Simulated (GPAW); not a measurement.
Records of electronic-structure calculations.

Near-edge structure at the Mg K edge of Mg on a Li site in LiB. The cell holds 24 atoms: 12 B, 1 Mg and 11 Li. Cell: a = 6.945 Å, b = 6.945 Å, c = 7.376 Å, α = 118.1°, β = 118.1°, γ = 60.0°. It derives from LiB. Mg on a Li site, neutral, in a 24-site supercell of LiB, atoms relaxed. The calculation used X-ray absorption from dipole matrix elements to empty bands, plane-wave PAW LDA (and 2 further levels or steps) in GPAW 26.7.0, with absorber element Mg, edge K, core hole XCH, cutoff 450 eV, 3×3×3 k-mesh, smearing width 0.1 eV, collinear spin, charge keyword -1 e, hole distance 6.945 Å, k mesh spectrum 3×3×3, empty bands 122, core width tabulated 0.36 eV, starting moments on Mg, summing to 0.5 μB in one of its runs. The absorber and edge are Mg K, atom 13 of the ground-state input (counted from 1). The surroundings are 3 B at 2.32 Å (trigonal planar; the defect atom itself) and the highest intensity below 16 eV is 11.2 eV above the zero, height 1.87. The photon energy of the zero (spin-polarised hole, raw) is 1295.0 eV (LDA puts this hole about 6 eV below PBE, itself good to a few eV). It took 7 runs, 22 min in all on 4 MPI ranks of Arm Neoverse V2, shared host (the runs of this entry). The Mg K edge of atom 13, with 3 B at 2.32 Å (trigonal planar; the defect atom itself), has its highest intensity of the first 16 eV at 11.2 eV above the zero, near 1306 eV in photon energy (LDA puts this hole about 6 eV below PBE, itself good to a few eV), 1.9 times the mean level of the first 20 eV (Gaussian full width 0.9 eV up to 4 eV, rising linearly to 3.5 eV at 25 eV). The B K spectra of the 2 sites differ in shape by up to 9 % r.m.s. after the best shift, and their zeros spread over 0.08 eV. The mesh is coarse (0.37 Å⁻¹ between points), so small maxima may be mesh ripples.

[Hosts, paths, dates, database ids (printed as entryN), source tags and the programs' standing remarks are cut or masked in the printed files.]

[Lists of maxima count a maximum above −3 eV only where it reaches 4 % of the highest in the window and stands out from its surroundings by 2 % of it (1.5 % where it reaches 55 %); shoulders and weaker maxima are passed over, and of the rest the first, up to two pre-edge ones and the few strongest are named.]
